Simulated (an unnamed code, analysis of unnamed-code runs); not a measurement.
# A hop of F in Ba2ZnF6 (I4/mmm), charge +1, part 3 of 4

Aim: the barrier of one jump in Ba2ZnF6 (I4/mmm) at charge +1: V_F hop (2.8 Å). The model is a cell of 36 host atoms with 1 F taken out; F is the atom that moves.

unnamed code; plane-wave PAW DFT, LDA; nudged elastic band between two relaxed defect structures at fixed charge in a uniform background.

So far: Set-up; Relaxation of the start point, charge +1; Relaxation of the end point, charge +1.

## Step 4: Nudged elastic band, charge +1

5 movable images are laid between the ends on a pair-potential path, which keeps atoms from colliding in the first guess. Each image feels the true force across the path and a spring force along it. The highest image is set to climb to the top of the path.

This step: plane-wave PAW DFT, LDA; nudged elastic band between two relaxed defect structures at fixed charge in a uniform background.

File qp1.neb/input.yaml:

```yaml
crystal:
  lattice:
    - [0.0, -8.07388578, 0.0]
    - [8.07388578, 0.0, 0.0]
    - [-2.01847145, 2.01847145, 7.75712518]
  atoms:
    - { symbol: Ba, position: [0.42057919, 0.41597511, 0.70478145] }
    - { symbol: Ba, position: [0.07672135, 0.07503875, 0.29284414] }
    - { symbol: Zn, position: [0.25193816, 0.25299484, 0.0060369] }
    - { symbol: F, position: [0.31452119, 0.31868099, 0.25096674] }
    - { symbol: F, position: [0.19006786, 0.18617078, 0.75865452] }
    - { symbol: F, position: [0.28546986, 0.00270065, 0.01086551] }
    - { symbol: F, position: [0.12642476, 0.37055966, 0.49841993] }
    - { symbol: F, position: [0.37093491, 0.12131155, 0.49731517] }
    - { symbol: F, position: [-0.00036925, 0.21765162, 0.00080414] }
    - { symbol: Ba, position: [0.41746993, 0.93283776, 0.70741514] }
    - { symbol: Ba, position: [0.08035423, 0.57584233, 0.31283137] }
    - { symbol: Zn, position: [0.24945293, 0.74896164, -0.00467481] }
    - { symbol: F, position: [0.31851697, 0.80218589, 0.23782223] }
    - { symbol: F, position: [0.18279894, 0.69404364, 0.75318023] }
    - { symbol: F, position: [0.21325466, 0.5007732, -0.00327868] }
    - { symbol: F, position: [0.12485764, 0.87646068, 0.49434197] }
    - { symbol: F, position: [0.38517833, 0.62944253, 0.5189111] }
    - { symbol: F, position: [-0.0167588, 0.77994132, -0.01904321] }
    - { symbol: Ba, position: [0.93551325, 0.41713513, 0.70397795] }
    - { symbol: Ba, position: [0.57557754, 0.07795375, 0.31141954] }
    - { symbol: Zn, position: [0.7485855, 0.25136407, -0.00451262] }
    - { symbol: F, position: [0.80959297, 0.32125332, 0.23795885] }
    - { symbol: F, position: [0.68877737, 0.18465497, 0.75292519] }
    - { symbol: F, position: [0.71620551, -0.01234743, -0.01567195] }
    - { symbol: F, position: [0.6289735, 0.3821928, 0.51570911] }
    - { symbol: F, position: [0.87770514, 0.12523812, 0.49269452] }
    - { symbol: F, position: [0.50057315, 0.28618329, 0.00039851] }
    - { symbol: Ba, position: [0.93203397, 0.93365097, 0.69991747] }
    - { symbol: Ba, position: [0.5750677, 0.57422793, 0.30903429] }
    - { symbol: Zn, position: [0.75180697, 0.7537908, 0.01298552] }
    - { symbol: F, position: [0.80362913, 0.80268141, 0.25463275] }
    - { symbol: F, position: [0.76705983, 0.50483118, -0.03907893] }
    - { symbol: F, position: [0.62705027, 0.87237142, 0.51678711] }
    - { symbol: F, position: [0.87174307, 0.62658825, 0.51677929] }
    - { symbol: F, position: [0.50191343, 0.71662241, -0.04034027] }
total_charge: 1
basis:
  ecutwfc: 420
  xc_grid: 2
hamiltonian:
  xc: lda
kpoints:
  mp_grid: { grid: [1, 1, 1] }
scf:
  occupations: { method: fixed }
  max_iter: 60
output:
  forces: true
neb:
  images: 5
  f_tol: 0.05
  climbing: true
  initial_path: idpp
  max_iterations: 45
  order_check: false
  final_atoms:
    - { symbol: Ba, position: [0.41761338, 0.42670688, 0.71206949] }
    - { symbol: Ba, position: [0.07517455, 0.07480354, 0.30742744] }
[... 14 atom lines left out ...]
    - { symbol: F, position: [0.38896067, 0.61460415, 0.49960032] }
    - { symbol: F, position: [-0.00140261, 0.79253861, -0.0093561] }
    - { symbol: Ba, position: [0.93930325, 0.42871768, 0.71531512] }
[... 3 atom lines left out ...]
    - { symbol: F, position: [0.70039513, 0.22110526, 0.7572088] }
[... 1 atom line left out ...]
    - { symbol: F, position: [0.68734001, 0.64850584, 0.75364472] }
[... 3 atom lines left out ...]
    - { symbol: Ba, position: [0.57628744, 0.57670938, 0.2865928] }
    - { symbol: Zn, position: [0.7537892, 0.74676699, -0.00299772] }
[... 1 atom line left out ...]
    - { symbol: F, position: [0.80236177, 0.50672304, 0.03202573] }
    - { symbol: F, position: [0.62642368, 0.87149959, 0.50073839] }
    - { symbol: F, position: [0.86668566, 0.61483522, 0.50032872] }
    - { symbol: F, position: [0.50388101, 0.71462732, 0.01043253] }
```

On the command line:

```
$ dft run input.yaml --threads 4 --pin off --max-ram 7536MiB --backend cpu --events-out ev --progress --plain --runs-dir out
```

Numbers of over 12 decimals in the logs are rounded to 6 here.

What it wrote:

```text
[...]
Warning: neb: disabling space-group detection — the band's intermediate images generally break the endpoint symmetry, so no spatial operation reduces the k-mesh or symmetrises the density, except that a semilocal band can use its path's symmetry ahead of [...]
[...]
parallel-image band execution: 4 concurrent image workers
NEB image 0
Crystal: 35 atoms, lattice volume = 505.669 Å³
Basis set: ecut = 420 eV, 9911 PW (Γ), exchange–correlation on 108×108×120 points (8 copies of the dense FFT grid, shifted against one another)
Bands: 179, of which v1, the nominal top of the filled ones, is band 144 counted from 1 (143 counted from 0)
Symmetry: 1 space group operations
k-points: 1
[...]
SCF iter   1: F=—  HF=-77541.444474 eV  |F-HF|=—  |Δ(HF+E_count)|=         —  Δρ=1.09e-2  dr2=5.32e-1  ethr=1.77e-3  ⟨swp⟩=5.0  Hψ=605  notcnv=0  defer=33
[...]
SCF iter  10: F=-77541.283454 eV  HF=-77541.283454 eV  |F-HF|=1.86e-8  |Δ(HF+E_count)|=   5.83e-8  Δρ=4.04e-6  dr2=8.05e-8  ethr=3.47e-11  ⟨swp⟩=4.0  Hψ=607  notcnv=0
SCF 1 converged in 10 iterations: F = -77541.283454 eV  dr2 = 8.05e-8
[...]
NSCF: frozen V_eff on 1 k-points
NEB image 6
SCF iter   1: F=—  HF=-77541.839556 eV  |F-HF|=—  |Δ(HF+E_count)|=         —  Δρ=1.08e-2  dr2=4.85e-1  ethr=1.77e-3  ⟨swp⟩=5.0  Hψ=605  notcnv=0  defer=33
[...]
SCF iter   9: F=-77541.693130 eV  HF=-77541.693130 eV  |F-HF|=8.82e-9  |Δ(HF+E_count)|=   2.55e-7  Δρ=3.00e-6  dr2=4.62e-8  ethr=3.47e-11  ⟨swp⟩=3.0  Hψ=622  notcnv=0
SCF 2 converged in 9 iterations: F = -77541.693130 eV  dr2 = 4.62e-8
[...]
NEB end point (image 0): max|allowed force component| = 9.009e-3 eV/Å (the criterion of neb.relax_end_points is 1.000e-2)
NEB end point (image 6): max|allowed force component| = 2.467e-3 eV/Å (the criterion of neb.relax_end_points is 1.000e-2)
NEB image 1
SCF iter   1: F=—  HF=-77541.248774 eV  |F-HF|=—  |Δ(HF+E_count)|=         —  Δρ=1.09e-2  dr2=5.42e-1  ethr=1.77e-3  ⟨swp⟩=5.0  Hψ=605  notcnv=0  defer=33
[...]
SCF iter  10: F=-77541.083343 eV  HF=-77541.083343 eV  |F-HF|=1.76e-8  |Δ(HF+E_count)|=   5.17e-8  Δρ=3.93e-6  dr2=7.29e-8  ethr=3.47e-11  ⟨swp⟩=4.0  Hψ=606  notcnv=0
SCF 3 converged in 10 iterations: F = -77541.083343 eV  dr2 = 7.29e-8
NEB image 2
SCF iter   1: F=—  HF=-77540.963513 eV  |F-HF|=—  |Δ(HF+E_count)|=         —  Δρ=1.09e-2  dr2=5.33e-1  ethr=1.77e-3  ⟨swp⟩=5.0  Hψ=606  notcnv=0  defer=33
[...]
SCF iter  10: F=-77540.797908 eV  HF=-77540.797908 eV  |F-HF|=1.45e-8  |Δ(HF+E_count)|=   5.65e-8  Δρ=3.42e-6  dr2=4.89e-8  ethr=3.47e-11  ⟨swp⟩=4.0  Hψ=607  notcnv=0
SCF 4 converged in 10 iterations: F = -77540.797908 eV  dr2 = 4.89e-8
NEB image 3
SCF iter   1: F=—  HF=-77540.824824 eV  |F-HF|=—  |Δ(HF+E_count)|=         —  Δρ=1.10e-2  dr2=5.20e-1  ethr=1.77e-3  ⟨swp⟩=5.0  Hψ=608  notcnv=0  defer=32
[...]
SCF iter  10: F=-77540.662660 eV  HF=-77540.662660 eV  |F-HF|=1.97e-8  |Δ(HF+E_count)|=   3.19e-8  Δρ=2.97e-6  dr2=3.05e-8  ethr=3.47e-11  ⟨swp⟩=4.0  Hψ=560  notcnv=0
SCF 5 converged in 10 iterations: F = -77540.662660 eV  dr2 = 3.05e-8
NEB image 4
SCF iter   1: F=—  HF=-77540.965085 eV  |F-HF|=—  |Δ(HF+E_count)|=         —  Δρ=1.10e-2  dr2=5.05e-1  ethr=1.77e-3  ⟨swp⟩=5.0  Hψ=605  notcnv=0  defer=33
[...]
SCF iter  10: F=-77540.810523 eV  HF=-77540.810523 eV  |F-HF|=2.35e-8  |Δ(HF+E_count)|=   6.37e-9  Δρ=3.00e-6  dr2=3.18e-8  ethr=3.47e-11  ⟨swp⟩=4.0  Hψ=585  notcnv=0
SCF 6 converged in 10 iterations: F = -77540.810523 eV  dr2 = 3.18e-8
NEB image 5
SCF iter   1: F=—  HF=-77541.412910 eV  |F-HF|=—  |Δ(HF+E_count)|=         —  Δρ=1.10e-2  dr2=4.93e-1  ethr=1.77e-3  ⟨swp⟩=5.0  Hψ=605  notcnv=0  defer=33
[...]
SCF iter   9: F=-77541.263871 eV  HF=-77541.263871 eV  |F-HF|=6.60e-8  |Δ(HF+E_count)|=   1.62e-7  Δρ=4.93e-6  dr2=9.09e-8  ethr=3.47e-11  ⟨swp⟩=3.0  Hψ=675  notcnv=0
SCF 7 converged in 9 iterations: F = -77541.263871 eV  dr2 = 9.09e-8
NEB iter   1: max|band force component| = 8.347e-1 eV/Å  barrier→ = 0.6208 eV  barrier← = 1.0305 eV  Δτ_max = 0.2000 Å  (68 SCF iters)
NEB image 1
[...]
iter 1 solved again at ethr=2.98e-4 eV; its pass at ethr=3.10e-3 eV (dr2=8.59e-1 eV) is discarded
[...]
SCF iter   9: F=-77541.008054 eV  HF=-77541.008054 eV  |F-HF|=3.49e-9  |Δ(HF+E_count)|=   1.90e-7  Δρ=2.81e-6  dr2=4.01e-8  ethr=3.47e-11  ⟨swp⟩=3.0  Hψ=752  notcnv=0
SCF 8 converged in 9 iterations: F = -77541.008054 eV  dr2 = 4.01e-8
NEB image 2
[...]
SCF iter   9: F=-77540.714015 eV  HF=-77540.714015 eV  |F-HF|=8.73e-10  |Δ(HF+E_count)|=   2.51e-7  Δρ=3.22e-6  dr2=5.33e-8  ethr=3.47e-11  ⟨swp⟩=3.0  Hψ=676  notcnv=0
SCF 9 converged in 9 iterations: F = -77540.714015 eV  dr2 = 5.33e-8
NEB image 3
[...]
SCF iter   9: F=-77540.576308 eV  HF=-77540.576308 eV  |F-HF|=5.24e-9  |Δ(HF+E_count)|=   3.31e-7  Δρ=3.12e-6  dr2=5.48e-8  ethr=3.47e-11  ⟨swp⟩=3.0  Hψ=677  notcnv=0
SCF 10 converged in 9 iterations: F = -77540.576308 eV  dr2 = 5.48e-8
NEB image 4
[...]
SCF iter   9: F=-77540.745885 eV  HF=-77540.745885 eV  |F-HF|=1.28e-8  |Δ(HF+E_count)|=   2.72e-7  Δρ=3.31e-6  dr2=5.69e-8  ethr=3.47e-11  ⟨swp⟩=3.0  Hψ=701  notcnv=0
SCF 11 converged in 9 iterations: F = -77540.745885 eV  dr2 = 5.69e-8
NEB image 5
[...]
SCF iter   9: F=-77541.266046 eV  HF=-77541.266046 eV  |F-HF|=7.97e-9  |Δ(HF+E_count)|=   1.10e-7  Δρ=2.89e-6  dr2=4.22e-8  ethr=3.47e-11  ⟨swp⟩=3.0  Hψ=624  notcnv=0
SCF 12 converged in 9 iterations: F = -77541.266046 eV  dr2 = 4.22e-8
NEB iter   2: max|band force component| = 1.761e0 eV/Å  barrier→ = 0.7071 eV  barrier← = 1.1168 eV  Δτ_max = 0.0998 Å  (45 SCF iters)
NEB image 1
[...]
SCF iter   9: F=-77541.167036 eV  HF=-77541.167036 eV  |F-HF|=2.72e-9  |Δ(HF+E_count)|=   1.40e-7  Δρ=1.98e-6  dr2=2.10e-8  ethr=3.47e-11  ⟨swp⟩=4.0  Hψ=615  notcnv=0
SCF 13 converged in 9 iterations: F = -77541.167036 eV  dr2 = 2.10e-8
NEB image 2
[...]
SCF iter   9: F=-77540.968177 eV  HF=-77540.968177 eV  |F-HF|=5.03e-9  |Δ(HF+E_count)|=   1.14e-7  Δρ=2.22e-6  dr2=2.90e-8  ethr=3.47e-11  ⟨swp⟩=4.0  Hψ=615  notcnv=0
SCF 14 converged in 9 iterations: F = -77540.968177 eV  dr2 = 2.90e-8
NEB image 3
[...]
SCF iter   9: F=-77540.904001 eV  HF=-77540.904001 eV  |F-HF|=7.86e-10  |Δ(HF+E_count)|=   5.97e-8  Δρ=2.45e-6  dr2=3.59e-8  ethr=3.47e-11  ⟨swp⟩=4.0  Hψ=614  notcnv=0
SCF 15 converged in 9 iterations: F = -77540.904001 eV  dr2 = 3.59e-8
NEB image 4
[...]
SCF iter   9: F=-77541.055807 eV  HF=-77541.055807 eV  |F-HF|=1.08e-9  |Δ(HF+E_count)|=   6.92e-8  Δρ=3.06e-6  dr2=5.41e-8  ethr=3.47e-11  ⟨swp⟩=4.0  Hψ=614  notcnv=0
SCF 16 converged in 9 iterations: F = -77541.055807 eV  dr2 = 5.41e-8
NEB image 5
[...]
SCF iter   9: F=-77541.470833 eV  HF=-77541.470833 eV  |F-HF|=2.51e-8  |Δ(HF+E_count)|=   7.51e-8  Δρ=2.51e-6  dr2=4.65e-8  ethr=3.47e-11  ⟨swp⟩=3.0  Hψ=687  notcnv=0
SCF 17 converged in 9 iterations: F = -77541.470833 eV  dr2 = 4.65e-8
NEB iter   3: max|band force component| = 6.112e-1 eV/Å  barrier→ = 0.3795 eV  barrier← = 0.7891 eV  Δτ_max = 0.0403 Å  (45 SCF iters)
[... from here on, the SCF cycles and remarks between the steps are left out ...]
NEB iter   4: max|band force component| = 3.429e-1 eV/Å  barrier→ = 0.3625 eV  barrier← = 0.7722 eV  CI = image 3  Δτ_max = 0.1960 Å  (36 SCF iters)
NEB iter   5: max|band force component| = 1.777e-1 eV/Å  barrier→ = 0.3506 eV  barrier← = 0.7602 eV  CI = image 3  Δτ_max = 0.0660 Å  (42 SCF iters)
NEB iter   6: max|band force component| = 6.400e-2 eV/Å  barrier→ = 0.3464 eV  barrier← = 0.7561 eV  CI = image 3  Δτ_max = 0.0616 Å  (36 SCF iters)
NEB iter   7: max|band force component| = 7.118e-2 eV/Å  barrier→ = 0.3403 eV  barrier← = 0.7499 eV  CI = image 3  Δτ_max = 0.0308 Å  (38 SCF iters)
NEB iter   8: max|band force component| = 5.497e-2 eV/Å  barrier→ = 0.3377 eV  barrier← = 0.7474 eV  CI = image 3  Δτ_max = 0.0307 Å  (35 SCF iters)
NEB iter   9: max|band force component| = 6.824e-2 eV/Å  barrier→ = 0.3363 eV  barrier← = 0.7460 eV  CI = image 3  Δτ_max = 0.0154 Å  (35 SCF iters)
NEB iter  10: max|band force component| = 6.571e-2 eV/Å  barrier→ = 0.3354 eV  barrier← = 0.7451 eV  CI = image 3  Δτ_max = 0.0153 Å  (35 SCF iters)
NEB iter  11: max|band force component| = 2.971e-2 eV/Å  barrier→ = 0.3348 eV  barrier← = 0.7445 eV  CI = image 3  Δτ_max = 0.0184 Å  (34 SCF iters)
NEB image 3
[...]
SCF iter   6: F=-77540.949198 eV  HF=-77540.949198 eV  |F-HF|=1.51e-7  |Δ(HF+E_count)|=   3.78e-8  Δρ=5.59e-6  dr2=9.96e-8  ethr=3.47e-11  ⟨swp⟩=4.0  Hψ=614  notcnv=0
SCF 58 converged in 6 iterations: F = -77540.949198 eV  dr2 = 9.96e-8
NEB image 1
[...]
NEB image 2
[...]
NEB image 4
[...]
NEB image 5
[...]
NEB image 3
[...]
the band table was solved once a step of the walk had ended and its energy, with any forces and stress, was formed, with the checks that follow a solve (895 applications of the Hamiltonian). They found nothing against the state; [...]
NEB iter  12: max|band force component| = 4.189e-2 eV/Å  barrier→ = 0.3343 eV  barrier← = 0.7439 eV  CI = image 3  Δτ_max = 0.0000 Å  (6 SCF iters)
SCF converged after 6 iterations
Free energy (F): -77540.949198 eV
[...]
Internal energy: -77540.949198 eV  (E = F + TS)
E sigma→0 (E₀):  -77540.949198 eV
Fermi energy:    5.908298 eV
[...]
--- Forces (eV/Å), atoms counted from 1 ---
  atom   1  Ba    -0.00054055    -0.00313248     0.00039926
  atom   2  Ba     0.00029660     0.00158248    -0.00136000
  [... 14 atoms left out ...]
  atom  17  F      0.00157643     0.00090586    -0.00114526
  [... 1 atom left out ...]
  atom  19  Ba    -0.00074076     0.00443420    -0.00134072
  [... 3 atoms left out ...]
  atom  23  F      0.00105385     0.00003014     0.00206201
  [... 1 atom left out ...]
  atom  25  F      0.00244522     0.00130915    -0.00184879
  [... 3 atoms left out ...]
  atom  29  Ba    -0.00184659    -0.00287712     0.00181245
  atom  30  Zn    -0.00580472    -0.00160358     0.00317837
  [... 1 atom left out ...]
  atom  32  F      0.00221628     0.00416030    -0.00215004
  atom  33  F      0.00014277     0.00290467    -0.00003163
  atom  34  F      0.00032845    -0.00269798    -0.00000545
  [... 1 atom left out ...]
  max |Σ_I F_I| component: 3.37e-5 eV/Å
--- Band table (eV) ---
[...]
this run last wrote the band of iteration 12 to <dir>; this run last wrote the band within `neb.f_tol` of iteration 11 to <dir>
--- NEB band (7 images, 12 band iterations, 455 SCF iterations) ---
  forward barrier  = 0.334256 eV
  backward barrier = 0.743931 eV
  climbing image's point = of an order that was not read
  energies are F+E_penalty+E_count in eV, relative to image 0
  image     s (Å)  Δ vs image 0  max|band force component| (eV/Å)
      0    0.0000      0.000000                                 —
      1    0.5584      0.025318                          1.144e-2
      2    1.1167      0.219660                          4.189e-2
  *   3    1.6774      0.334256                          8.113e-3
      4    2.2939      0.166840                          3.548e-2
      5    2.9082     -0.304820                          1.826e-2
      6    3.5227     -0.409676                                 —
  climbing-image geometry (image 3):
  cell:  # Å, volume = 505.6686 Å³
    - [0.0, -8.07388578, 0.0]
    - [8.07388578, 0.0, 0.0]
    - [-2.01847145, 2.01847145, 7.75712518]
  atoms:
    - { symbol: Ba, position: [0.408786, 0.423730, 0.709688] }
    - { symbol: Ba, position: [0.072163, 0.075723, 0.298345] }
    - { symbol: Zn, position: [0.256405, 0.251226, 0.011121] }
    - { symbol: F, position: [0.347125, 0.316569, 0.256361] }
    - { symbol: F, position: [0.177834, 0.182156, 0.762821] }
    - { symbol: F, position: [0.279792, 0.001999, 0.015102] }
    - { symbol: F, position: [0.121164, 0.370810, 0.490731] }
    - { symbol: F, position: [0.376000, 0.129221, 0.502031] }
    - { symbol: F, position: [0.009205, 0.236309, 0.031856] }
    - { symbol: Ba, position: [0.414399, 0.932215, 0.706138] }
    - { symbol: Ba, position: [0.077557, 0.576155, 0.300374] }
    - { symbol: Zn, position: [0.252481, 0.749838, -4.279027742879585e-5] }
    - { symbol: F, position: [0.326524, 0.803016, 0.242023] }
    - { symbol: F, position: [0.184820, 0.694634, 0.757559] }
    - { symbol: F, position: [0.227812, 0.498868, -0.000997] }
    - { symbol: F, position: [0.122032, 0.878409, 0.492987] }
    - { symbol: F, position: [0.365845, 0.631914, 0.508143] }
    - { symbol: F, position: [-0.009801, 0.768480, -0.012035] }
    - { symbol: Ba, position: [0.943241, 0.424949, 0.713175] }
    - { symbol: Ba, position: [0.572643, 0.066010, 0.306296] }
    - { symbol: Zn, position: [0.748775, 0.249471, -0.003542] }
    - { symbol: F, position: [0.778589, 0.295377, 0.238787] }
    - { symbol: F, position: [0.707562, 0.202354, 0.754381] }
    - { symbol: F, position: [0.726776, -0.024420, -0.044710] }
    - { symbol: F, position: [0.653986, 0.511975, 0.620872] }
    - { symbol: F, position: [0.870727, 0.133149, 0.498515] }
    - { symbol: F, position: [0.494533, 0.261446, -0.027241] }
    - { symbol: Ba, position: [0.929881, 0.932166, 0.700878] }
    - { symbol: Ba, position: [0.580859, 0.577979, 0.323246] }
    - { symbol: Zn, position: [0.752292, 0.749072, 0.006860] }
    - { symbol: F, position: [0.796539, 0.823591, 0.250600] }
    - { symbol: F, position: [0.782650, 0.507902, 0.005127] }
    - { symbol: F, position: [0.626533, 0.875629, 0.520346] }
    - { symbol: F, position: [0.885762, 0.628028, 0.503103] }
    - { symbol: F, position: [0.503436, 0.722656, -0.036639] }
```

It took 2.7 min on 4 threads of Arm Neoverse V1, shared host; peak memory 1.6 GiB.

The path, image by image:

```
image  path (Å)  energy (eV)      F25: x, y, z (Å)
    0     0.000       0.0000  2.045, -4.037, 4.000
    1     0.558       0.0253  2.152, -4.027, 4.103
    2     1.117       0.2197  2.499, -4.022, 4.443
    3     1.677       0.3343  2.880, -4.027, 4.816
    4     2.294       0.1668  3.224, -4.038, 5.288
    5     2.908      -0.3048  3.508, -4.054, 5.716
    6     3.523      -0.4097  3.715, -4.028, 5.846
```

Numbers from this step:

| Property | Result |
| --- | --- |
| free energy | -77540.9492 eV |
| barrier forward | 0.3343 eV |
| barrier backward | 0.7439 eV |
| end less start | -0.4097 eV |
| hop length | 2.489 Å |

Track of the atom that was set to move:

```csv
image,x (Å),y (Å),z (Å),nearest neighbour,distance (Å)
0,2.045,-4.037,4,Ba,2.535
1,2.152,-4.027,4.103,Ba,2.519
2,2.499,-4.022,4.443,Ba,2.445
3,2.88,-4.027,4.816,Ba,2.433
4,3.224,-4.038,5.288,Ba,2.479
5,3.508,-4.054,5.716,Zn,1.985
6,3.715,-4.028,5.846,Zn,1.912
```

The band met its tolerance of 0.05 eV/Å after 12 iterations, with image 3 on top (the start counts as 0). F25, which moves farthest between the ends, has 4 Ba at 2.53 to 2.59 Å and 6 F at 2.77 to 2.91 Å nearest at the start and 3 Ba at 2.43 to 2.57 Å and 2 F at 2.57 Å at the top.

(Part 3 of 4 ends here.)

[Logs are printed without paths, hosts, clocks, repeated set-up lines and the standing remarks that a program may print on its own settings, such as how far it seeks lower states.]

[Hosts, paths, dates, database ids (printed as entryN), source tags and the programs' standing remarks are cut or masked in the printed files.]
